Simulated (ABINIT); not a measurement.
A series of runs on BAs (F-43m).

```
B As
1.0
     0.00000    2.38850    2.38850
     2.38850    0.00000    2.38850
     2.38850    2.38850    0.00000
B As
1 1
Direct
  0.00000 0.00000 0.00000
  0.25000 0.25000 0.25000
```

The cell and positions come from the Crystallography Open Database and are kept as given unless a step says otherwise.

G0W0 on PBE (6×6×6 mesh, Godby-Needs plasmon pole), bands and screening cutoff raised together. Program: ABINIT 10.8.3.

```tsv
run	1000 / bands	G0W0 gap (eV)
354 bands, screening to 390.5 eV	2.825	1.953
162 bands, screening to 225.3 eV	6.173	1.910
111 bands, screening to 170.3 eV	9.009	1.879
74 bands, screening to 125.2 eV	13.51	1.802
```

**Question.** Fit the values against 1000 / bands by a straight line and predict the withheld run, 243 bands, screening to 300.4 eV (1000 / bands = 4.115). How good is the prediction?

Least squares: the means are x = 7.88 and y = 1.886 eV; Σ(x − x̄)(y − ȳ) = -0.8608 and Σ(x − x̄)² = 61.48, so the slope is -0.014.

G0W0: 1.996 −0.01400 x eV, with an r.m.s. residual of 0.005 eV. It predicts 1.939 eV; the run gave 1.939 eV, a miss of +0.000 eV, 0 % of the range of the series. The prediction is good.

With all rows in place the slope between neighbours lies between -0.01709 and -0.01085, so the series is no line and its intercept is not to be trusted; the two rows nearest to it give 1.984 eV.

Limits: not at the basis limit; no spin-orbit coupling.

Wall times in the study that this comes from, which may hold more runs than are used here (ABINIT, PBE, BAs, 2 atoms, cutoff 44 Ha), all on 4 MPI ranks of Arm Neoverse V1, shared host:

| run | k-mesh | bands | screening cutoff | frequencies | wall time |
| --- | --- | --- | --- | --- | --- |
| SCF | 8×8×8 | – | – | – | 16 s |
| states at fixed density | 6×6×6 | 516 | – | – | 62 s |
| screening | 6×6×6 | 74 | 4.6 Ha | plasmon pole | 54 s |
| G0W0 self-energy | 6×6×6 | 74 | 4.6 Ha | plasmon pole | 8.4 s |
| screening | 6×6×6 | 111 | 6.3 Ha | plasmon pole | 1.7 min |
| G0W0 self-energy | 6×6×6 | 111 | 6.3 Ha | plasmon pole | 21 s |
| screening | 6×6×6 | 162 | 8.3 Ha | plasmon pole | 4.2 min |
| G0W0 self-energy | 6×6×6 | 162 | 8.3 Ha | plasmon pole | 46 s |
| screening | 6×6×6 | 243 | 11 Ha | plasmon pole | 11 min |
| G0W0 self-energy | 6×6×6 | 243 | 11 Ha | plasmon pole | 3.1 min |
| screening | 6×6×6 | 354 | 14.3 Ha | plasmon pole | 27 min |
| G0W0 self-energy | 6×6×6 | 354 | 14.3 Ha | plasmon pole | 11 min |

Each time is that of one step. Some steps read the files of earlier runs, which need not all be listed here.

[Paths, hosts, dates, memory and timing lines, banners, echoed tables and standing remarks are left out of the program output.]

[Logs are printed without paths, hosts, clocks, repeated set-up lines and the standing remarks that a program may print on its own settings, such as how far it seeks lower states.]

[Runs of the session that timed out or met a known fault of the program may be left out.]

[Hosts, paths, dates, database ids (printed as entryN), source tags and the programs' standing remarks are cut or masked in the printed files.]

[G0W0 gaps are taken among the corrected bands and points alone; a level outside them can change the order at an edge.]

[Where the unnamed code stands beside ABINIT at settings called matched, ABINIT's density can come from a denser mesh and the files from another edition; pairs whose starting gaps differed by over 0.03 eV were left out, so agreement reads better than it is.]
